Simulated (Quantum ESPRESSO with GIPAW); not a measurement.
# SiO2: telling polymorphs apart by 29Si NMR

All values are calculated: GIPAW with PBEsol, plane-wave PAW files from pslibrary 1.0.0 recipes, without spin-orbit coupling (Quantum ESPRESSO with GIPAW, a patched development version). Reference lines, from the same functional and files: 29Si: δ = (321.8 − σ) / 0.962, zero at TMS, fitted to 5 measured values, from Li2Si2O5, LiAlSi2O6 and SiO2, with a scatter of 0.81 ppm r.m.s., on σ without the shape term. Kinds of site that fitted badly were split off after the misses were seen, so the scatter is that of the points kept. Spans are on the shift scale, from tensors without the shape term.

Some cells are computed entries of the Materials Project and may be hypothetical forms.

4 structures of SiO2 from crystal databases, some of which may be hypothetical or stable only far from ambient conditions:

```tsv
form	space group	atoms in the primitive cell	its edges (Å)	geometry	Si sites
A	P-4n2	24	6.86, 6.86, 7.03	atoms relaxed	SiO4, Q4 (8 atoms)
B	P6_322	12	5.07, 5.07, 8.56	atoms relaxed	SiO4, Q4 (4 atoms)
C	Cmce	24	6.83, 6.83, 8.99	atoms relaxed	SiO4, Q4 (8 atoms)
D	R-3	18	7.59, 7.59, 7.59	atoms relaxed	SiO4, Q4 (6 atoms)
```

One of them gives these 29Si lines:

```tsv
δ_iso (ppm)	relative area	span (ppm)
-115.0	1	13.2
```

Simulated spectrum: 29Si static powder, 9.4 T (79.6 MHz), lines broadened by 0.8 ppm; rigid lattice, with dipolar and J couplings left out.

```json
{"δ (ppm)": "-105.7", "intensity": "0.00"}
{"δ (ppm)": "-106.4", "intensity": "0.00"}
{"δ (ppm)": "-107.0", "intensity": "0.00"}
{"δ (ppm)": "-107.7", "intensity": "0.01"}
{"δ (ppm)": "-108.2", "intensity": "0.01"}
{"δ (ppm)": "-108.9", "intensity": "0.04"}
{"δ (ppm)": "-109.5", "intensity": "0.30"}
{"δ (ppm)": "-110.1", "intensity": "0.52"}
{"δ (ppm)": "-110.8", "intensity": "0.58"}
{"δ (ppm)": "-111.4", "intensity": "0.64"}
{"δ (ppm)": "-112.0", "intensity": "0.73"}
{"δ (ppm)": "-112.6", "intensity": "0.91"}
{"δ (ppm)": "-113.0", "intensity": "1.00"}
{"δ (ppm)": "-113.3", "intensity": "0.96"}
{"δ (ppm)": "-113.9", "intensity": "0.74"}
{"δ (ppm)": "-114.5", "intensity": "0.63"}
{"δ (ppm)": "-115.1", "intensity": "0.56"}
{"δ (ppm)": "-115.8", "intensity": "0.51"}
{"δ (ppm)": "-116.4", "intensity": "0.48"}
{"δ (ppm)": "-117.0", "intensity": "0.45"}
{"δ (ppm)": "-117.6", "intensity": "0.42"}
{"δ (ppm)": "-118.2", "intensity": "0.40"}
{"δ (ppm)": "-118.9", "intensity": "0.38"}
{"δ (ppm)": "-119.5", "intensity": "0.37"}
{"δ (ppm)": "-120.2", "intensity": "0.35"}
{"δ (ppm)": "-120.7", "intensity": "0.34"}
{"δ (ppm)": "-121.4", "intensity": "0.32"}
{"δ (ppm)": "-122.0", "intensity": "0.30"}
{"δ (ppm)": "-122.6", "intensity": "0.16"}
{"δ (ppm)": "-123.3", "intensity": "0.02"}
{"δ (ppm)": "-123.9", "intensity": "0.01"}
{"δ (ppm)": "-124.5", "intensity": "0.00"}
{"δ (ppm)": "-125.1", "intensity": "0.00"}
{"δ (ppm)": "-125.8", "intensity": "0.00"}
{"δ (ppm)": "-126.4", "intensity": "0.00"}
```

Most prominent maxima (ppm: height): -113.0: 1.00.

Q: Which of the structures gives this set of lines?

Form D (R-3). The calculated lines of all forms:

```tsv
form	δ_iso (ppm)	relative area	span (ppm)
A	-103.2	1	26.1
B	-122.2	1	1.4
C	-130.0	1	7.0
D	-115.0	1	13.2
```

What tells it apart: from A, the position, 11.9 ppm apart in the mean, several times the scatter of the reference line; from B, the position, 7.1 ppm apart in the mean, several times the scatter of the reference line; from C, the position, 15.0 ppm apart in the mean, several times the scatter of the reference line.

Wall times in the study that this comes from, which may hold more runs than are used here (PBEsol, SiO2, cutoff 55 Ry), on shared hosts:

| program | run | atoms | k-mesh | hardware | wall time |
| --- | --- | --- | --- | --- | --- |
| Quantum ESPRESSO | SCF | 18 | 3×3×3 | 4 MPI ranks of Arm Neoverse V1 | 4.7 min |
| Quantum ESPRESSO's gipaw.x | NMR shieldings | 18 | 3×3×3 | 4 MPI ranks of Arm Neoverse V1 | 20 min |
| Quantum ESPRESSO's pw.x | SCF | 24 | 2×2×2 | 8 MPI ranks of Arm Neoverse V1 | 1.9 min |
| Quantum ESPRESSO's gipaw.x | NMR shieldings | 24 | 2×2×2 | 8 MPI ranks of Arm Neoverse V1 | 16 min |
| Quantum ESPRESSO's pw.x | SCF | 12 | 4×4×2 | 4 MPI ranks of Arm Neoverse V1 | 88 s |
| Quantum ESPRESSO's gipaw.x | NMR shieldings | 12 | 4×4×2 | 4 MPI ranks of Arm Neoverse V1 | 5.8 min |
| Quantum ESPRESSO's pw.x | SCF | 24 | 2×2×2 | 4 MPI ranks of Arm Neoverse V1 | 2.1 min |
| Quantum ESPRESSO's gipaw.x | NMR shieldings | 24 | 2×2×2 | 4 MPI ranks of Arm Neoverse V1 | 4.3 min |

Each time is that of one step. Some steps read the files of earlier runs, which need not all be listed here.

[Logs are printed without paths, hosts, clocks, repeated set-up lines and the standing remarks that a program may print on its own settings, such as how far it seeks lower states.]

[Hosts, paths, dates, database ids (printed as entryN), source tags and the programs' standing remarks are cut or masked in the printed files.]

[This study's Quantum ESPRESSO runs used a patched development version (8.0dev).]
